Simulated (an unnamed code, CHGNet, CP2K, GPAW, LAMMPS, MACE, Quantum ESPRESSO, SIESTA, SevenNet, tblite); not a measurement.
# CP2K on liquid 67SiO2-18Na2O-15SrO (mol %) at 3000 K (111 atoms): settings against a plane-wave reference

Wanted: CP2K inputs and outputs for liquid 67SiO2-18Na2O-15SrO (mol %) at 3000 K (111 atoms), checked against a plane-wave reference.

Calculated with CP2K 2026.2; the method is named at each step.

### Step 1. Set-up

The cell holds 111 atoms: 26 Si, 14 Na, 6 Sr and 65 O. Its edges and angles: a = 12.399 Å, b = 12.399 Å, c = 12.399 Å, α = 90.0°, β = 90.0°, γ = 90.0°. 111 atoms (26 Si, 14 Na, 6 Sr, 65 O) placed at random at 2.73 g/cm³, melted at 4000 K for 10 ps at fixed volume with the Morse and Coulomb pair potential with partial charges (Pedone, Malavasi, Menziani, Cormack and Segre, J. Phys. Chem. B 110, 11780 (2006)). Snapshot at the end of a hold of 10 ps at 3000 K and zero pressure.

The yardstick, on the same geometry:

| Item | Value |
| --- | --- |
| method | Kohn-Sham DFT, PBE, PAW, plane waves (unnamed code); cutoff 420 eV, Γ point, fermi-dirac smearing of 0.05 eV; PAW set soft_2 |
| r.m.s. force component | 3.415 eV/Å |
| longest force | 17 eV/Å |
| pressure | 4.402 GPa |
| gap (highest filled to lowest empty level) | 0.402 eV |
| SCF cycles | 13 |
| time | 45 s on 4 threads of Arm Neoverse V1, shared host |
| CPU time | 2.9 min |

### Step 2. PBE, DZVP-MOLOPT-SR, 1200/60 Ry, diagonalisation

Method: Kohn-Sham DFT, PBE, GTH-PBE pseudopotentials, Gaussian and plane waves, DZVP-MOLOPT-SR-GTH, diagonalisation.

Contents of input.inp:

```
&GLOBAL
  PROJECT cell
  RUN_TYPE ENERGY_FORCE
  PRINT_LEVEL LOW
&END GLOBAL
&FORCE_EVAL
  METHOD QS
  STRESS_TENSOR ANALYTICAL
  &DFT
    BASIS_SET_FILE_NAME BASIS_MOLOPT
    POTENTIAL_FILE_NAME GTH_POTENTIALS
    &MGRID
      CUTOFF 1200
      REL_CUTOFF 60
      NGRIDS 5
    &END MGRID
    &QS
      EPS_DEFAULT 1.0E-12
    &END QS
    &SCF
      SCF_GUESS ATOMIC
      EPS_SCF 5.0E-06
      MAX_SCF 200
      ADDED_MOS 14
      &DIAGONALIZATION
        ALGORITHM STANDARD
      &END DIAGONALIZATION
      &SMEAR ON
        METHOD FERMI_DIRAC
        ELECTRONIC_TEMPERATURE [K] 580
      &END SMEAR
      &MIXING
        METHOD BROYDEN_MIXING
        ALPHA 0.3
        NBROYDEN 12
      &END MIXING
      &PRINT
        &RESTART OFF
        &END RESTART
      &END PRINT
    &END SCF
    &XC
      &XC_FUNCTIONAL PBE
      &END XC_FUNCTIONAL
    &END XC
    &PRINT
      &MULLIKEN ON
      &END MULLIKEN
      &HIRSHFELD ON
        SHAPE_FUNCTION DENSITY
      &END HIRSHFELD
      &MO ON
        EIGENVALUES T
        OCCUPATION_NUMBERS T
        MO_INDEX_RANGE 329 352
        &EACH
          QS_SCF 0
        &END EACH
        ADD_LAST NUMERIC
      &END MO
    &END PRINT
  &END DFT
  &SUBSYS
    &CELL
      A 12.39939 0.00000 0.00000
      B 0.00000 12.39939 0.00000
      C 0.00000 0.00000 12.39939
    &END CELL
    &COORD
      Si 8.44485 6.22276 2.42098
      Si 2.81032 6.59164 10.63793
      Si 1.76158 6.32604 5.26453
      Si 9.09793 1.08693 1.89934
      Si 6.44632 0.98860 7.44794
      Si 6.35692 11.52722 2.22668
      Si 11.72263 2.77201 9.36092
      Si 8.59885 10.16961 11.33081
      Si 1.86226 6.98644 8.15235
      Si 2.27541 0.09448 6.75705
      Si 11.69498 8.97691 10.73415
      Si 11.37483 6.17006 8.68007
      Si 11.39578 0.91136 3.93792
      Si 3.33816 8.33909 3.33271
      Si 0.75711 9.90934 8.36612
      Si 6.40862 8.19538 2.87765
      Si 11.74904 4.90594 4.64531
      Si 0.68631 3.02111 2.37647
      Si 6.21085 11.47266 10.07587
      Si 4.10817 2.51956 2.76370
      Si 4.35095 0.03125 12.39170
      Si 6.34812 7.92371 6.10447
      Si 4.04914 1.50082 9.23271
      Si 6.70745 3.81058 2.16506
      Si 0.01376 2.31993 6.39288
      Si 4.54574 0.27886 4.65200
      Na 9.97097 0.49684 7.85737
      Na 3.21330 9.48082 0.16975
      Na 9.80271 0.14544 10.80049
      Na 4.70532 10.91568 7.12171
      Na 0.53751 10.08988 4.91685
      Na 5.28549 4.58418 10.92473
      Na 2.53481 9.42974 10.38945
      Na 10.16589 7.78310 5.36881
      Na 3.44195 4.61939 6.00354
      Na 5.20526 7.70634 8.90822
      Na 1.00237 10.55188 2.62805
      Na 8.23778 6.83913 11.79207
      Na 6.16770 8.62452 11.96343
      Na 0.91941 6.24532 1.53021
      Sr 4.10817 5.83466 1.67689
      Sr 8.19724 5.18642 6.28289
      Sr 10.37345 3.92156 0.01748
      Sr 2.41615 2.85310 11.73962
      Sr 8.89111 8.44659 8.65031
      Sr 10.78921 10.01387 2.12960
      O 2.71001 5.18716 4.49379
      O 9.90612 1.01663 0.71681
      O 7.62042 11.25046 10.68369
      O 3.06451 0.53937 8.21534
      O 1.68991 8.68255 8.64411
      O 4.01988 7.78979 10.76317
      O 3.06798 11.88978 0.11903
      O 11.50614 4.42075 9.24660
      O 10.52646 5.05164 5.36088
      O 2.58341 6.33001 9.18596
[... 51 atom lines left out ...]
      O 5.30694 10.51952 10.47252
      O 3.32341 12.18500 5.61668
      O 1.39518 1.40225 6.48922
      O 5.81395 0.65779 6.01346
    &END COORD
    &KIND Si
      BASIS_SET DZVP-MOLOPT-SR-GTH-q4
      POTENTIAL GTH-PBE-q4
    &END KIND
    &KIND Na
      BASIS_SET DZVP-MOLOPT-SR-GTH-q9
      POTENTIAL GTH-PBE-q9
    &END KIND
    &KIND Sr
      BASIS_SET DZVP-MOLOPT-SR-GTH-q10
      POTENTIAL GTH-PBE-q10
    &END KIND
    &KIND O
      BASIS_SET DZVP-MOLOPT-SR-GTH-q6
      POTENTIAL GTH-PBE-q6
    &END KIND
  &END SUBSYS
  &PRINT
    &FORCES ON
    &END FORCES
    &STRESS_TENSOR ON
    &END STRESS_TENSOR
  &END PRINT
&END FORCE_EVAL
```

On the command line:

```console
> OMP_NUM_THREADS=2 cp2k.psmp -i input.inp > output.txt
```

Numbers of over 12 decimals in the logs are rounded to 6 here.

Log:

```text
CP2K| version string:                                       CP2K version 2026.2
 CP2K| Input file name                                                 input.inp
 GLOBAL| Basis set file name                                        BASIS_MOLOPT
 GLOBAL| Potential file name                                      GTH_POTENTIALS
 GLOBAL| Run type                                                   ENERGY_FORCE
 GLOBAL| Total number of message passing processes                             1
 GLOBAL| Number of threads for this process                                    2
 TOTAL NUMBERS AND MAXIMUM NUMBERS
  Total number of            - Atomic kinds:                                   4
                             - Atoms:                                        111
                             - Shell sets:                                   111
                             - Shells:                                       561
                             - Primitive Cartesian functions:                563
                             - Cartesian basis functions:                   1490
                             - Spherical basis functions:                   1393
  Maximum angular momentum of- Orbital basis functions:                        2
                             - Local part of the GTH pseudopotential:          2
                             - Non-local part of the GTH pseudopotential:      3
 SCF PARAMETERS         Density guess:                                    ATOMIC
                        max_scf:                                             200
                        eps_scf:                                        5.00E-06
                        added MOs                                        14    0
                        Mixing method:                            BROYDEN_MIXING
                                                charge density mixing in g-space
                        Smear method:                                FERMI_DIRAC
                        Electronic temperature [K]:                        580.0
                        Electronic temperature [a.u.]:                  1.84E-03
                        Accuracy threshold:                             1.00E-10
 Extrapolation method: initial_guess
 Number of electrons:                                                        680
 Number of occupied orbitals:                                                340
 Number of molecular orbitals:                                               354
 Number of orbital functions:                                               1393
 Number of independent orbital functions:                                   1393
 SCF WAVEFUNCTION OPTIMIZATION
  Step     Update method      Convergence         Total energy    Change
     1 NoMix/Diag. 0.30E+00     1.95259990     -2003.0143977078 -2.00E+03
     2 Broy./Diag. 0.30E+00     0.39639843     -1887.8296219273  1.15E+02
     3 Broy./Diag. 0.30E+00     0.12859744     -1982.8991275842 -9.51E+01
     4 Broy./Diag. 0.30E+00     0.04071291     -2003.5506486267 -2.07E+01
[...]
17 Broy./Diag. 0.30E+00     0.00001709     -2002.0176499171 -6.42E-04
    18 Broy./Diag. 0.30E+00     0.00000412     -2002.0176923299 -4.24E-05
  *** SCF run converged in    18 steps ***
  Electronic density on regular grids:       -679.9999999999        0.0000000001
  Core density on regular grids:              679.9999999996       -0.0000000004
  Total charge density on r-space grids:       -0.0000000003
  Total charge density g-space grids:          -0.0000000003
  Overlap energy of the core charge distribution:               1.15026e-05
  Self energy of the core charge distribution:              -5095.726941
  Core Hamiltonian energy:                                   1399.606615
  Hartree energy:                                            2086.811332
  Exchange-correlation energy:                               -392.707573
  Electronic entropic energy:                                  -0.00113638
  Fermi energy:                                                 0.117565
  Total energy:                                             -2002.017692
  Total energy (extrapolated to T->0):                      -2002.017124
 MO| EIGENVALUES AND OCCUPATION NUMBERS
 MO|
 MO|  Index      Eigenvalue [a.u.]        Eigenvalue [eV]             Occupation
 MO|    329               0.065735               1.788741               2.000000
 MO|    330               0.068049               1.851700               2.000000
 MO|    331               0.073396               1.997219               2.000000
[...]
MO|    351               0.209534               5.701710               0.000000
 MO|    352               0.211616               5.758353               0.000000
 MO| Sum:                                                             680.000000
 MO| E(Fermi):            0.117565 a.u.          3.199110 eV
 !-----------------------------------------------------------------------------!
                     Mulliken Population Analysis
 #  Atom  Element  Kind  Atomic population                           Net charge
       1     Si       1          3.385841                              0.614159
       2     Si       1          3.472562                              0.527438
       3     Si       1          3.261667                              0.738333
[...]
110     O        4          6.489028                             -0.489028
     111     O        4          6.536404                             -0.536404
 # Total charge                            680.000000                  0.000000
 !-----------------------------------------------------------------------------!
 !-----------------------------------------------------------------------------!
                           Hirshfeld Charges
  #Atom  Element  Kind  Ref Charge     Population                    Net charge
      1       Si     1       4.000          3.618                         0.382
      2       Si     1       4.000          3.626                         0.374
      3       Si     1       4.000          3.523                         0.477
[...]
110       O      4       6.000          6.267                        -0.267
    111       O      4       6.000          6.325                        -0.325
  Total Charge                                                            0.000
 !-----------------------------------------------------------------------------!
 ENERGY| Total FORCE_EVAL ( QS ) energy [hartree]          -2002.017598
 FORCES| Atomic forces [hartree/bohr]
 FORCES|   Atom     x               y               z               |f|
 FORCES|      1 -1.83820135E-02  3.67701603E-02  1.89497626E-02   4.52662856E-02
 FORCES|      2  3.40362133E-03  6.47162434E-02  1.87050289E-01   1.97958549E-01
 FORCES|      3 -1.16166067E-02 -6.53446701E-03 -2.45303456E-01   2.45665281E-01
[...]
FORCES|    110 -5.20671279E-03  1.09314298E-02 -2.16308330E-02   2.47890894E-02
 FORCES|    111 -6.02896864E-02 -2.69229473E-02 -6.36558075E-02   9.17156104E-02
 FORCES| Sum    -1.56700146E-02  2.38216907E-02 -3.96679609E-03
 FORCES| Total atomic force                                       2.87881534E-02
 STRESS| Analytical stress tensor [bar]
 STRESS|                        x                   y                   z
 STRESS|      x        6.59639523245E+04   1.47063830460E+04   4.79206109282E+03
 STRESS|      y        1.47063830460E+04   6.62287314134E+03  -7.95735153104E+03
 STRESS|      z        4.79206109282E+03  -7.95735153104E+03   5.93096432758E+04
 STRESS| 1/3 Trace                                             4.39654895805E+04
```

Banners, paths, timers and routine set-up lines are dropped from the logs unmarked, and long logs keep their key lines alone; longer cuts are marked.

Numbers from this run, and their distance from the reference:

```yaml
r_m_s_force_component: 3.38 eV/Å
r_m_s_difference_of_force_components: 146.9 meV/Å
longest_difference_of_force_vectors: 548 meV/Å
force_difference_over_r_m_s_force: 4.303 %
slope_of_forces_against_the_reference_s: 0.9889
correlation_of_force_components: 0.9991
pressure: 4.396 GPa
pressure_difference: -0.0057 GPa
```

Length of the force difference by element (eV/Å):

```csv
element,atoms,mean,most
Na,14,0.28,0.50
O,65,0.17,0.47
Si,26,0.33,0.55
Sr,6,0.13,0.22
```

Local excerpt of 10 atoms (numbers count through the whole input) about O102, which bears the longest force; x, y, z are measured from there.

```csv
atom,x,y,z,distance (Å),bonds,Hirshfeld charge (e),Fx,Fy,Fz (eV/Å)
O102,0.00,0.00,0.00,0.00,3,-0.29,-6.98,1.15,14.96
Si25,0.68,-0.09,-1.19,1.38,4,0.54,6.38,1.19,-13.72
Si7,-0.01,0.36,1.78,1.81,4,0.42,-2.36,-1.65,-1.58
O80,-0.33,-0.97,-2.13,2.36,2,-0.29,-1.98,-2.35,-0.64
O110,2.07,-1.01,-1.09,2.55,2,-0.27,-0.27,0.56,-1.11
O69,0.67,1.34,-2.10,2.58,2,-0.29,4.24,-4.13,3.95
Na27,-1.76,-1.91,0.27,2.61,3,0.46,-0.47,1.26,-0.44
O54,-0.22,2.01,1.66,2.62,2,-0.30,-1.82,3.97,-0.15
O95,-1.21,-0.67,2.36,2.74,3,-0.46,1.59,3.52,-1.78
O78,1.38,0.18,2.37,2.75,2,-0.42,2.16,-0.52,1.87
```

Forces lie 4.3 % from the reference's.

The forces add up to 1.5 eV/Å instead of zero, usually a sign of too coarse a grid.

### Step 3. PBE, SZV-MOLOPT-SR, 1200/60 Ry, diagonalisation

Method: Kohn-Sham DFT, PBE, GTH-PBE pseudopotentials, Gaussian and plane waves, SZV-MOLOPT-SR-GTH, diagonalisation.

Edit input.inp of step 2 so:

```diff
@@ -69,6 +69,31 @@
     &COORD
-[... 111 atom lines left out: the same atoms as in the first run ...]
+      SCALED
+      Si 0.68107 0.50186 0.19525
+      Si 0.22665 0.53161 0.85794
+      Si 0.14207 0.51019 0.42458
+      Si 0.73374 0.08766 0.15318
+      Si 0.51989 0.07973 0.60067
+      Si 0.51268 0.92966 0.17958
+      Si 0.94542 0.22356 0.75495
+      Si 0.69349 0.82017 0.91382
+      Si 0.15019 0.56345 0.65748
+      Si 0.18351 0.00762 0.54495
+      Si 0.94319 0.72398 0.86570
+      Si 0.91737 0.49761 0.70004
+      Si 0.91906 0.07350 0.31759
+      Si 0.26922 0.67254 0.26878
+      Si 0.06106 0.79918 0.67472
+      Si 0.51685 0.66095 0.23208
+      Si 0.94755 0.39566 0.37464
+      Si 0.05535 0.24365 0.19166
+      Si 0.50090 0.92526 0.81261
+      Si 0.33132 0.20320 0.22289
+[... 87 atom lines left out ...]
+      O 0.42800 0.84839 0.84460
+      O 0.26803 0.98271 0.45298
+      O 0.11252 0.11309 0.52335
+      O 0.46889 0.05305 0.48498
     &END COORD
     &KIND Si
-      BASIS_SET DZVP-MOLOPT-SR-GTH-q4
+      BASIS_SET SZV-MOLOPT-SR-GTH-q4
       POTENTIAL GTH-PBE-q4
@@ -76,3 +101,3 @@
     &KIND Na
-      BASIS_SET DZVP-MOLOPT-SR-GTH-q9
+      BASIS_SET SZV-MOLOPT-SR-GTH-q9
       POTENTIAL GTH-PBE-q9
@@ -80,3 +105,3 @@
     &KIND Sr
-      BASIS_SET DZVP-MOLOPT-SR-GTH-q10
+      BASIS_SET SZV-MOLOPT-SR-GTH-q10
       POTENTIAL GTH-PBE-q10
@@ -84,3 +109,3 @@
     &KIND O
-      BASIS_SET DZVP-MOLOPT-SR-GTH-q6
+      BASIS_SET SZV-MOLOPT-SR-GTH-q6
       POTENTIAL GTH-PBE-q6
```

Log:

```text
CP2K| version string:                                       CP2K version 2026.2
 CP2K| Input file name                                                 input.inp
 GLOBAL| Basis set file name                                        BASIS_MOLOPT
 GLOBAL| Potential file name                                      GTH_POTENTIALS
[... lines left out ...]
 Number of electrons:                                                        680
[... lines left out ...]
  Step     Update method    Convergence         Total energy    Change
[... lines left out ...]
  *** SCF run converged in    27 steps ***
[... lines left out ...]
  Fermi energy:                                                 0.175746
  Total energy:                                             -1993.610187
  Total energy (extrapolated to T->0):                      -1993.607645
[... lines left out ...]
 MO| E(Fermi):            0.175746 a.u.          4.782302 eV
[... lines left out ...]
 ENERGY| Total FORCE_EVAL ( QS ) energy [hartree]          -1993.610183
[... lines left out ...]
 FORCES|      1 -2.31486525E-02  2.37768417E-02  1.90875430E-02   3.82822754E-02
 FORCES|      2  3.26926990E-02  3.51994395E-02  1.84231569E-01   1.90391922E-01
 FORCES|      3 -7.43083364E-02  9.88827885E-03 -2.59517050E-01   2.70127018E-01
[...]
FORCES|    110 -8.92191765E-03  3.10968384E-02 -2.81816789E-02   4.29047900E-02
 FORCES|    111 -7.87320762E-02 -3.55061316E-02 -9.71342354E-02   1.29978786E-01
 FORCES| Sum    -1.52430574E-02  2.36338557E-02 -3.82594003E-03
 FORCES| Total atomic force                                       2.83821731E-02
 STRESS| Analytical stress tensor [bar]
 STRESS|                        x                   y                   z
 STRESS|      x        2.28406699919E+05   1.65832136085E+04  -4.02947749618E+03
 STRESS|      y        1.65832136085E+04   1.59500478489E+05  -6.75533308698E+03
 STRESS|      z       -4.02947749618E+03  -6.75533308698E+03   2.30795434071E+05
 STRESS| 1/3 Trace                                             2.06234204160E+05
```

Numbers from this run, and their distance from the reference:

| Quantity | Value |
| --- | --- |
| r.m.s. force component | 4.522 eV/Å |
| r.m.s. difference of force components | 1533 meV/Å |
| longest difference of force vectors | 6180 meV/Å |
| force difference over r.m.s. force | 44.91 % |
| slope of forces against the reference's | 1.276 |
| correlation of force components | 0.9636 |
| pressure | 20.62 GPa |
| pressure difference | 16.22 GPa |

This is a coarse setting, run to see what it loses.

Against the first run (4.3 %), the force difference from the reference is 45 % (27 SCF steps against 18), with 464 basis functions against 1393: the smaller basis costs accuracy.

The forces add up to 1.5 eV/Å instead of zero, usually a sign of too coarse a grid.

(Part 1 of 2 ends here.)

[Also dropped from logs without a mark: logging warnings of Python, and SIESTA's first energy breakdown and zero terms.]

[Logs are printed without paths, hosts, clocks, repeated set-up lines and the standing remarks that a program may print on its own settings, such as how far it seeks lower states.]

[Hosts, paths, dates, database ids (printed as entryN), source tags and the programs' standing remarks are cut or masked in the printed files.]

[This study's Quantum ESPRESSO runs used version 7.5.]
